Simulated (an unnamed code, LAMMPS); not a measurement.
# Molecular dynamics of glassy 79SiO2-9CaO-9Li2O-2NiO (mol %) (124 atoms)

Wanted: a short trajectory of glassy 79SiO2-9CaO-9Li2O-2NiO (mol %) (124 atoms) with its pair distributions.

Method: Kohn-Sham DFT, PBE, PAW (set soft_2), plane waves, in the unnamed code.

### Step 1. Starting point

The cell holds 124 atoms: 34 Si, 4 Ca, 8 Li, 1 Ni and 77 O. Its edges and angles: a = 11.730 Å, b = 11.730 Å, c = 11.730 Å, α = 90.0°, β = 90.0°, γ = 90.0°. 124 atoms (34 Si, 4 Ca, 8 Li, 1 Ni, 77 O) placed at random at 2.37 g/cm³, melted at 4000 K for 10 ps at fixed volume with the Morse and Coulomb pair potential with partial charges (Pedone, Malavasi, Menziani, Cormack and Segre, J. Phys. Chem. B 110, 11780 (2006)). Quenched from 4000 K to 300 K at 10 K/ps and fixed volume, held 10 ps at zero pressure.

Limits known from the start: The quench rate of 10 K/ps is many orders above laboratory rates, so the cell is likely richer in defects and strain than a real sample. The network of bonds at the start is that of the classical potential that made the cell. Without a Hubbard term or exact exchange, open shells on Ni are likely too delocalised. Only the Γ point is sampled, in a cell whose shortest periodic width is 12 Å.

### Step 2. How the cell was made

A classical potential supplies the starting structure, since it reaches far longer times than DFT.

This step: classical MD, Morse and Coulomb pair potential with partial charges (Pedone, Malavasi, Menziani, Cormack and Segre, J. Phys. Chem. B 110, 11780 (2006)) (LAMMPS 22 Jul 2025 - Update 4).

Contents of in.lmp:

```
# melt-quench of Si34Ca4Li8Ni1O77
units metal
atom_style charge
boundary p p p
region box block 0 11.9937 0 11.9937 0 11.9937
create_box 5 box
mass 1 28.0850   # Si
mass 2 40.0780   # Ca
mass 3 6.9400   # Li
mass 4 58.6934   # Ni
mass 5 15.9990   # O
create_atoms 1 random 34 350975 NULL overlap 1.5 maxtry 2000
create_atoms 2 random 4 350982 NULL overlap 1.5 maxtry 2000
create_atoms 3 random 8 350989 NULL overlap 1.5 maxtry 2000
create_atoms 4 random 1 350996 NULL overlap 1.5 maxtry 2000
create_atoms 5 random 77 351003 NULL overlap 1.5 maxtry 2000
pair_style hybrid/overlay pedone 5.5 coul/long 8.0
pair_coeff * * coul/long
pair_coeff 1 5 pedone 0.340554 2.006700 2.100000 1   # Si-O
pair_coeff 2 5 pedone 0.030211 2.241334 2.923245 5   # Ca-O
pair_coeff 3 5 pedone 0.001114 3.429506 2.681360 1   # Li-O
pair_coeff 4 5 pedone 0.029356 2.679137 2.500754 3   # Ni-O
pair_coeff 5 5 pedone 0.042395 1.379316 3.618701 22   # O-O
set type 1 charge 2.4
set type 2 charge 1.2
set type 3 charge 0.6
set type 4 charge 1.2
set type 5 charge -1.2
kspace_style pppm 1.0e-4
neigh_modify delay 0 every 1 check yes
thermo_style custom step time temp pe press density
thermo_modify norm yes
timestep 0.002
thermo 100
# [... 15 lines left out ...]
fix md all nvt temp 4000 300 0.2
run 185000 post no
unfix md
thermo 1666
fix md all npt temp 300 300 0.2 iso 0 0 2
run 5000 post no
unfix md
write_dump all custom glass.dump id type xs ys zs modify sort id
```

The run is started by

```console
$ lmp -in in.lmp -log none -nocite
```

Numbers of over 12 decimals in the logs are rounded to 6 here.

The program printed:

```text
LAMMPS (22 Jul 2025 - Update 4)
Created orthogonal box = (0 0 0) to (11.9937 11.9937 11.9937)
Created 34 atoms
Created 4 atoms
Created 8 atoms
Created 1 atoms
Created 77 atoms
PPPM initialization ...
  G vector (1/distance) = 0.37352615
  grid = 12 12 12
  estimated relative force accuracy = 9.0640778e-05
   Step          Time           Temp          PotEng         Press         Density
         0   0              0             -2.0644123      498893.89      2.368977
        86   0.172          0             -15.456033     -32269.813      2.368977
86 steps with 124 atoms
Minimization stats:
  Stopping criterion = energy tolerance
  Energy initial, next-to-last, final =
     -2.06441225643007  -15.4551077942249  -15.4560330279495
  Force two-norm initial, final = 335.69248 1.6408129
  Iterations, force evaluations = 86 98
   Step          Time           Temp          PotEng         Press         Density
[... 7 lines left out ...]
      2499   4.998          3455.2713     -14.900396      23696.599      2.368977
      3332   6.664          4492.8747     -14.884898      3004.3584      2.368977
      4165   8.33           4072.0529     -14.955329      19262.32       2.368977
      4998   9.996          3804.7338     -14.945009      40565.77       2.368977
      5831   11.662         3949.9353     -14.912889     -14566.084      2.368977
[... 1 line left out ...]
5000 steps with 124 atoms
   Step          Time           Temp          PotEng         Press         Density
[... 12 lines left out ...]
185000 steps with 124 atoms
   Step          Time           Temp          PotEng         Press         Density
[... 1 line left out ...]
    191590   383.18         304.01723     -15.604564      6152.0461      2.5605076
    193256   386.512        298.94347     -15.609102     -6941.7379      2.5023412
    194922   389.844        304.88456     -15.609045      2954.7845      2.5314593
    196000   392            303.2884      -15.604452      1301.7334      2.5326356
5000 steps with 124 atoms
```

### Step 3. Dynamics started at 300 K

A Nosé–Hoover thermostat steers the temperature while disturbing the dynamics little. The time step is 1.0 fs.

Contents of input.yaml:

```yaml
crystal:
  lattice:
    - [11.72958, 0.0, 0.0]
    - [0.0, 11.72958, 0.0]
    - [0.0, 0.0, 11.72958]
  atoms:
    - { symbol: Si, position: [0.49517, 0.1494, 0.0604] }
    - { symbol: Si, position: [0.41666, 0.38067, 0.96495] }
    - { symbol: Si, position: [0.07715, 0.13609, 0.78978] }
    - { symbol: Si, position: [0.53633, 0.15339, 0.31963] }
    - { symbol: Si, position: [0.97376, 0.81143, 0.94257] }
    - { symbol: Si, position: [0.65993, 0.95192, 0.67744] }
    - { symbol: Si, position: [0.78603, 0.41056, 0.0557] }
    - { symbol: Si, position: [0.4592, 0.13125, 0.72095] }
    - { symbol: Si, position: [0.18942, 0.67681, 0.50088] }
    - { symbol: Si, position: [0.41094, 0.53284, 0.18894] }
    - { symbol: Si, position: [0.15654, 0.45831, 0.22293] }
    - { symbol: Si, position: [0.30743, 0.7586, 0.88704] }
    - { symbol: Si, position: [0.12147, 0.8573, 0.33085] }
    - { symbol: Si, position: [0.89856, 0.18446, 0.45954] }
    - { symbol: Si, position: [0.26235, 0.50009, 0.80382] }
    - { symbol: Si, position: [0.75433, 0.00576, 0.30623] }
    - { symbol: Si, position: [0.37343, 0.50336, 0.55552] }
    - { symbol: Si, position: [0.79549, 0.53654, 0.44916] }
    - { symbol: Si, position: [0.06329, 0.38582, 0.70852] }
    - { symbol: Si, position: [0.63653, 0.33366, 0.82666] }
    - { symbol: Si, position: [0.04485, 0.45648, 0.4492] }
    - { symbol: Si, position: [0.01203, 0.76548, 0.68194] }
    - { symbol: Si, position: [0.27349, 0.87868, 0.12324] }
    - { symbol: Si, position: [0.61347, 0.52091, 0.64433] }
    - { symbol: Si, position: [0.86255, 0.75354, 0.30102] }
    - { symbol: Si, position: [0.26276, 0.97402, 0.7291] }
    - { symbol: Si, position: [0.10497, 0.03541, 0.0405] }
    - { symbol: Si, position: [0.3579, 0.24486, 0.49658] }
    - { symbol: Si, position: [0.96385, 0.60754, 0.10671] }
    - { symbol: Si, position: [0.76289, 0.15107, 0.07006] }
    - { symbol: Si, position: [0.63035, 0.40425, 0.27734] }
    - { symbol: Si, position: [0.81114, 0.11526, 0.81855] }
    [... 86 atom lines left out ...]
    - { symbol: O, position: [0.04955, 0.09382, 0.14064] }
    - { symbol: O, position: [0.11348, 0.41148, 0.34641] }
    - { symbol: O, position: [0.78744, 0.07665, 0.95154] }
    - { symbol: O, position: [0.26896, 0.79765, 0.01731] }
    - { symbol: O, position: [0.88379, 0.66935, 0.19875] }
    - { symbol: O, position: [0.84326, 0.05113, 0.39766] }
magnetization:
  spin_polarized: true
kpoints:
  mp_grid: { grid: [1, 1, 1] }
hamiltonian:
  xc: pbe
scf:
  occupations: { method: fermi_dirac, width: 0.025 }
output:
  forces: true
md:
  timestep: 1.0
  n_steps: 67
  ensemble: nvt_nose_hoover
  temperature: 300
  initial_velocities: maxwell_boltzmann
  seed: 6251
```

The run is started by

```console
$ dft run input.yaml --threads 8 --pin off --max-ram 15872MiB --backend cpu --events-out ev --progress --plain --runs-dir out
```

The program printed:

```text
Warning: md: disabling space-group detection — thermal motion breaks the input geometry's symmetry, so no spatial operation reduces the k-mesh or symmetrises the density; time reversal is kept, so that k and −k are solved as one point where they differ and the mesh holds both, and exact exchange and, on two spinor components, a DFT+U term hold to it where the run has them: [...]
Engine: dft, aarch64-unknown-linux-gnu
Pseudopotentials: kind: paw
Pseudopotential: Si, paw, valence charge 4, recommended cutoff 420 eV (normal), Si.paw
Pseudopotential: Ca, paw, valence charge 10, recommended cutoff 420 eV (normal), Ca.paw
Pseudopotential: Li, paw, valence charge 3, recommended cutoff 420 eV (normal), Li.paw
Pseudopotential: Ni, paw, valence charge 18, recommended cutoff 420 eV (normal), Ni.paw
Pseudopotential: O, paw, valence charge 6, recommended cutoff 420 eV (normal), O.paw
Functional definition: PBE
  parameter kappa = 0.804
  parameter beta = 0.066725
  exchange = pbe_x(kappa = kappa, mu = beta*pi^2/3)
  correlation = pbe_c(beta = beta)
Crystal: 124 atoms, lattice volume = 1613.791 Å³
Basis set: ecut = 420 eV, 31463 PW (Γ), exchange–correlation on 160×160×160 points (8 copies of the dense FFT grid, shifted against one another)
Bands: 465, of which v1, the nominal top of the filled ones, is band 340 counted from 1 (339 counted from 0)
Symmetry: 1 space group operations
k-points: 1
Non-local potential: Si, projectors of the file, l = 0: 2, l = 1: 2, l = 2: 2
Non-local potential: Ca, projectors of the file, l = 0: 3, l = 1: 2, l = 2: 2
Non-local potential: Li, projectors of the file, l = 0: 3, l = 1: 2, l = 2: 1
Non-local potential: Ni, projectors of the file, l = 0: 3, l = 1: 2, l = 2: 3, l = 3: 1
Non-local potential: O, projectors of the file, l = 0: 2, l = 1: 2, l = 2: 1
PAW form: soft (Blöchl's): semilocal exchange-correlation on the pseudo side does not see the compensation charge
PAW one-centre angular grid: Si, 110 points (default); XC on 64 Gauss nodes
PAW one-centre angular grid: Ca, 110 points (default); XC on 64 Gauss nodes
PAW one-centre angular grid: Li, 110 points (default); XC on 64 Gauss nodes
PAW one-centre angular grid: Ni, 590 points (default); XC on 64 Gauss nodes
PAW one-centre angular grid: O, 110 points (default); XC on 64 Gauss nodes
Initial density: superposition of atomic densities (chi_scale 0.1, normalization cell, long waves 2 % of neutral atoms (reshape's long-wave potential 1.02 eV rms, cloud 2.42 Å wide))
Starting moments: Σ|m| = 2 μB on 1 of 124 sites
Initial wavefunctions: pseudopotential atomic-orbital guess
Functional: x = pbe(κ = 0.804, μ = 0.219515), c = pbe(β = 0.066725)
SCF iter   1: F=—  HF=-80290.899410 eV  |F-HF|=—  |Δ(HF+E_count)|=         —  Δρ=8.67e-2 (↑8.67e-2 ↓6.17e-2)  dr2=4.73e2  dr2_m=7.54e0  M=-0.058 μB ∫|m|=0.190 μB  β_m=0.30  ethr=3.10e-3  ⟨swp⟩=8.0  Hψ=4668  notcnv=0  defer=200
preconditioner: auto → Resta (q_TF=auto, 2.362 Å⁻¹)  ε∞=3.2  [insulator: Δε(μ)=0.067 eV  Ē_g=15.629 eV  σ=0.025 eV  W_gap=0.59  n_scr=364 (ndim 8)  ℏωp=23.1 eV  f_vac=0.042  D(μ)=25.66/eV (n_scr^D=146)  ε∞_Penn≈3.2]
spin=Collinear: Resta preconditioning applied to the charge; magnetization (m = ρ↑ − ρ↓) channel mixes plain (no charge-response kernel on spin).
SCF iter   2: F=—  HF=-80206.006490 eV  |F-HF|=—  |Δ(HF+E_count)|=    8.49e1  Δρ=3.47e-2 (↑3.47e-2 ↓3.23e-2)  dr2=8.28e1  dr2_m=5.63e-1  M=-2.000 μB ∫|m|=2.067 μB  β_m=1.00  ethr=3.10e-3  ⟨swp⟩=3.0  Hψ=1832  notcnv=0  defer=224
SCF iter   3: F=—  HF=-80187.485385 eV  |F-HF|=—  |Δ(HF+E_count)|=    1.85e1  Δρ=3.31e-2 (↑3.31e-2 ↓2.10e-2)  dr2=4.95e1  dr2_m=2.91e0  M=-0.225 μB ∫|m|=1.246 μB  β_m=0.30  ethr=3.10e-3  ⟨swp⟩=3.0  Hψ=2148  notcnv=0  defer=228
SCF iter   4: F=—  HF=-80184.576888 eV  |F-HF|=—  |Δ(HF+E_count)|=    2.91e0  Δρ=2.71e-2 (↑2.71e-2 ↓1.73e-2)  dr2=2.31e1  dr2_m=7.02e-1  M=-2.013 μB ∫|m|=2.185 μB  β_m=1.00  ethr=3.10e-3  ⟨swp⟩=4.0  Hψ=2499  notcnv=0  defer=238
SCF iter   5: F=—  HF=-80181.433612 eV  |F-HF|=—  |Δ(HF+E_count)|=    3.14e0  Δρ=1.14e-2 (↑1.12e-2 ↓1.14e-2)  dr2=7.39e0  dr2_m=5.62e-3  M=-2.000 μB ∫|m|=2.108 μB  β_m=0.30  ethr=3.10e-3  ⟨swp⟩=4.0  Hψ=1778  notcnv=0  defer=234
SCF iter   6: F=—  HF=-80180.531824 eV  |F-HF|=—  |Δ(HF+E_count)|=   9.02e-1  Δρ=3.89e-3 (↑3.55e-3 ↓3.89e-3)  dr2=1.07e0  dr2_m=1.46e-2  M=-2.000 μB ∫|m|=2.099 μB  β_m=0.30  ethr=1.09e-3  ⟨swp⟩=3.5  Hψ=1772  notcnv=0  defer=238
Mixer restart at iter 6: flushing history
spin-set hold released at iteration 6 (site moments contracting): the magnetisation degrees of freedom join the quasi-Newton model from the next iteration; the mixer history was flushed
SCF iter   7: F=—  HF=-80180.563928 eV  |F-HF|=—  |Δ(HF+E_count)|=   3.21e-2  Δρ=2.73e-3 (↑2.59e-3 ↓2.73e-3)  dr2=5.69e-1  dr2_m=1.30e-2  M=-2.000 μB ∫|m|=2.096 μB  β_m=0.64  ethr=1.57e-4  ⟨swp⟩=2.0  Hψ=1082  notcnv=0  defer=238
SCF iter   8: F=—  HF=-80180.661406 eV  |F-HF|=—  |Δ(HF+E_count)|=   9.75e-2  Δρ=1.95e-3 (↑1.95e-3 ↓1.35e-3)  dr2=1.43e-1  dr2_m=1.88e-3  M=-2.000 μB ∫|m|=2.112 μB  β_m=0.57  ethr=8.36e-5  ⟨swp⟩=4.0  Hψ=1404  notcnv=0  defer=238
[...]
md step     8: t =     8.00 fs  T =   612.3 K  F+E_penalty+E_count = -80185.66708428 eV  E_kin = 9.734488 eV  conserved = -80175.91291793 eV  (4 SCF iters)
md step     9: t =     9.00 fs  T =   620.9 K  F+E_penalty+E_count = -80185.81217018 eV  E_kin = 9.871534 eV  conserved = -80175.91138699 eV  (4 SCF iters)
md step    10: t =    10.00 fs  T =   619.2 K  F+E_penalty+E_count = -80185.79541506 eV  E_kin = 9.845271 eV  conserved = -80175.90916599 eV  (10 SCF iters)
md step    11: t =    11.00 fs  T =   609.4 K  F+E_penalty+E_count = -80185.64997575 eV  E_kin = 9.688652 eV  conserved = -80175.90664922 eV  (4 SCF iters)
md step    12: t =    12.00 fs  T =   593.8 K  F+E_penalty+E_count = -80185.41449069 eV  E_kin = 9.440305 eV  conserved = -80175.90412379 eV  (4 SCF iters)
md step    13: t =    13.00 fs  T =   574.9 K  F+E_penalty+E_count = -80185.12830515 eV  E_kin = 9.139688 eV  conserved = -80175.90178620 eV  (4 SCF iters)
md step    14: t =    14.00 fs  T =   555.0 K  F+E_penalty+E_count = -80184.82809715 eV  E_kin = 8.823628 eV  conserved = -80175.89977743 eV  (4 SCF iters)
md step    15: t =    15.00 fs  T =   536.1 K  F+E_penalty+E_count = -80184.54537809 eV  E_kin = 8.523748 eV  conserved = -80175.89821411 eV  (4 SCF iters)
md step    16: t =    16.00 fs  T =   519.8 K  F+E_penalty+E_count = -80184.30447488 eV  E_kin = 8.264428 eV  conserved = -80175.89719276 eV  (4 SCF iters)
md step    17: t =    17.00 fs  T =   507.0 K  F+E_penalty+E_count = -80184.12103054 eV  E_kin = 8.061335 eV  conserved = -80175.89675346 eV  (4 SCF iters)
md step    18: t =    18.00 fs  T =   498.2 K  F+E_penalty+E_count = -80184.00137056 eV  E_kin = 7.920816 eV  conserved = -80175.89686490 eV  (4 SCF iters)
md step    19: t =    19.00 fs  T =   493.1 K  F+E_penalty+E_count = -80183.94301835 eV  E_kin = 7.840432 eV  conserved = -80175.89742733 eV  (4 SCF iters)
md step    20: t =    20.00 fs  T =   491.3 K  F+E_penalty+E_count = -80183.93633964 eV  E_kin = 7.810606 eV  conserved = -80175.89829559 eV  (9 SCF iters)
md step    21: t =    21.00 fs  T =   491.7 K  F+E_penalty+E_count = -80183.96701816 eV  E_kin = 7.817122 eV  conserved = -80175.89928138 eV  (4 SCF iters)
md step    22: t =    22.00 fs  T =   493.4 K  F+E_penalty+E_count = -80184.01897460 eV  E_kin = 7.844029 eV  conserved = -80175.90018989 eV  (4 SCF iters)
md step    23: t =    23.00 fs  T =   495.4 K  F+E_penalty+E_count = -80184.07733270 eV  E_kin = 7.876571 eV  conserved = -80175.90087088 eV  (4 SCF iters)
[...]
md step    60: t =    60.00 fs  T =   480.2 K  F+E_penalty+E_count = -80185.02529999 eV  E_kin = 7.634246 eV  conserved = -80175.90060352 eV  (9 SCF iters)
md step    61: t =    61.00 fs  T =   473.2 K  F+E_penalty+E_count = -80184.94217322 eV  E_kin = 7.523581 eV  conserved = -80175.89964992 eV  (5 SCF iters)
md step    62: t =    62.00 fs  T =   470.5 K  F+E_penalty+E_count = -80184.92607372 eV  E_kin = 7.479968 eV  conserved = -80175.89935051 eV  (4 SCF iters)
md step    63: t =    63.00 fs  T =   472.3 K  F+E_penalty+E_count = -80184.98277395 eV  E_kin = 7.508788 eV  conserved = -80175.89982004 eV  (4 SCF iters)
md step    64: t =    64.00 fs  T =   478.2 K  F+E_penalty+E_count = -80185.10591111 eV  E_kin = 7.603428 eV  conserved = -80175.90101900 eV  (4 SCF iters)
md step    65: t =    65.00 fs  T =   487.2 K  F+E_penalty+E_count = -80185.27768195 eV  E_kin = 7.745997 eV  conserved = -80175.90277742 eV  (4 SCF iters)
md step    66: t =    66.00 fs  T =   497.5 K  F+E_penalty+E_count = -80185.47154898 eV  E_kin = 7.910032 eV  conserved = -80175.90483077 eV  (4 SCF iters)
md step    67: t =    67.00 fs  T =   507.2 K  F+E_penalty+E_count = -80185.65644644 eV  E_kin = 8.064699 eV  conserved = -80175.90685178 eV  (9 SCF iters)
SCF converged after 9 iterations
Magnetization: -2.0000 μB (339.0000 up, 341.0000 down)
Absolute magnetization: 2.1138 μB (∫|ρ↑−ρ↓|, with the PAW one-centre terms)
Spin contamination: 0.0027 ħ² per cell (⟨S²⟩ above its minimum at these occupations)
Per-site moments (μB) at R_I (Å): [(9.20609869380203e-7, 0.642818), (2.40064500054803e-7, 0.631606), (-0.000122761, 0.667318), (5.339237765525101e-6, 0.668330), (4.358526174870192e-7, 0.643496), [...]
Free energy (F): -80185.656446 eV
Harris-Foulkes:  -80185.656446 eV  (|F-HF|=3.53e-8)
Internal energy: -80185.656446 eV  (E = F + TS)
E sigma→0 (E₀):  -80185.656446 eV
Fermi energy:    5.345347 eV
--- Per-component energies (eV) ---
  E_band       = -4253.145217
  E_kinetic    = 16825.040508
  E_local      = -50741.437174  (includes V_loc(G=0)·N_el)
  E_nonlocal   = 5146.314144
  E_hartree    = 19074.881624
  E_xc         = -8341.369805
  E_vxc        = -9829.712387  (∫ρ·V_xc dr)
  E_paw        = -34910.140510  (= ΣΔE_a)
  E_vpaw       = -3803.303053  (= ΣTr[D̂ρ^β])
  E_aug_tail   = 0.196795  (compensation charges beyond the density's cutoff)
  E_ewald      = -27239.142029
  E_smearing   = -0.000000  (= −TS)
  E_closure    = -0.000000  (closes the sum)
  Σ components = -80185.656446   (vs F -80185.656446, Δ=0.00e0)
--- Forces (eV/Å), atoms counted from 1 ---
  atom   1  Si    -2.34077891     0.38517444     2.43180958
  atom   2  Si    -2.05062024    -3.73214452    -2.15500470
  atom   3  Si     0.39759758     1.10865963    -1.07764052
  atom   4  Si    -2.63947929    -0.48303812     0.06960746
  atom   5  Si     1.07865405    -0.37516904    -2.21537138
  atom   6  Si     0.81436274    -2.46728009     1.66748503
  atom   7  Si    -0.64745406    -0.05660341    -1.66887191
  atom   8  Si    -0.02015419    -1.49420855     2.34033808
  atom   9  Si     1.44856387     1.67576573     0.61983973
  atom  10  Si    -2.82339882    -1.01358525     0.08551172
  atom  11  Si    -0.74915729     0.61168354     2.38922266
  atom  12  Si     1.24572621     1.68502045     0.19855794
  atom  13  Si     1.89989174    -0.26494387     0.61700935
  atom  14  Si     1.76276833     1.92473918     0.58827811
[...]
atom 123  O      0.14634152    -0.61508971    -1.45907917
  atom 124  O     -0.81058695    -0.35729425    -0.44307784
  max |Σ_I F_I| component: 6.80e-5 eV/Å
--- MD trajectory: 67 steps, t = 0.0 → 67.0 fs ---
  final state: T = 507.2 K   F+E_penalty+E_count = -80185.65644644 eV   E_kin = 8.064699 eV
  conserved energy: peak-to-peak 2.795e-2 eV (2.254e-4 eV/atom) over 67.0 fs
```

It took 14 min on 8 threads of Arm Neoverse V2, shared host; peak memory 4.3 GiB.

The program notes that it switched symmetry off.

The trajectory, sampled:

```csv
time (fs),T (K),potential (meV/atom),conserved (meV/atom)
0.0,300,0.0,0.00
4.0,468,-21.7,-0.16
9.0,621,-41.6,-0.21
13.0,575,-36.1,-0.13
18.0,498,-27.0,-0.09
22.0,493,-27.1,-0.12
27.0,499,-28.9,-0.12
31.0,509,-31.2,-0.12
36.0,511,-32.9,-0.17
40.0,457,-27.1,-0.10
45.0,468,-29.7,-0.12
49.0,522,-37.7,-0.16
54.0,541,-41.5,-0.17
58.0,502,-37.6,-0.15
63.0,472,-34.9,-0.12
67.0,507,-40.3,-0.17
```

Mean square displacement from the first frame to the last: Si 0.026 Å², Ca 0.035 Å², Li 0.41 Å², Ni 0.081 Å², O 0.053 Å².

Mean square displacement against time lag:

```csv
time lag (fs),Ca (Å²),Li (Å²),Ni (Å²),O (Å²),Si (Å²)
1.0,1.9e-5,2.3e-4,2.3e-5,7.7e-5,4.5e-5
3.0,1.7e-4,0.00206,2.0e-4,6.9e-4,4.1e-4
5.0,4.7e-4,0.00567,5.7e-4,0.00189,0.00112
7.0,9.1e-4,0.0110,0.00114,0.00360,0.00214
10.0,0.00182,0.0216,0.00235,0.00694,0.00415
13.0,0.00300,0.0350,0.00402,0.0109,0.00647
14.0,0.00345,0.0399,0.00468,0.0122,0.00726
17.0,0.00496,0.0557,0.00696,0.0164,0.00957
20.0,0.00667,0.0726,0.00969,0.0204,0.0116
21.0,0.00728,0.0784,0.0107,0.0217,0.0122
24.0,0.00923,0.0960,0.0140,0.0253,0.0136
27.0,0.0113,0.114,0.0177,0.0286,0.0146
29.0,0.0128,0.126,0.0204,0.0308,0.0151
31.0,0.0143,0.138,0.0232,0.0328,0.0155
34.0,0.0167,0.156,0.0276,0.0357,0.0158
```

Over the second half of 67 fs the temperature averages 496 K with swings of 29 K r.m.s. The conserved energy stays within 0.23 meV/atom, peak to peak. From first frame to last Li has the largest mean square displacement, 0.41 Å² at the end; the farthest move is 1.14 Å. The mean temperature of 496 K lies well off the 300 K of the input, so the thermostat hasn't yet brought the run to equilibrium. The count of bonds goes from 187 in the first frame to 189 in the last, by one set of cutoffs: 2 pairs passed out of them and 4 came within. The run spans 0.07 ps, too short for its means to be equilibrium values.

[end of part 1 of 3]

[Logs are printed without paths, hosts, clocks, repeated set-up lines and the standing remarks that a program may print on its own settings, such as how far it seeks lower states.]

[Hosts, paths, dates, database ids (printed as entryN), source tags and the programs' standing remarks are cut or masked in the printed files.]
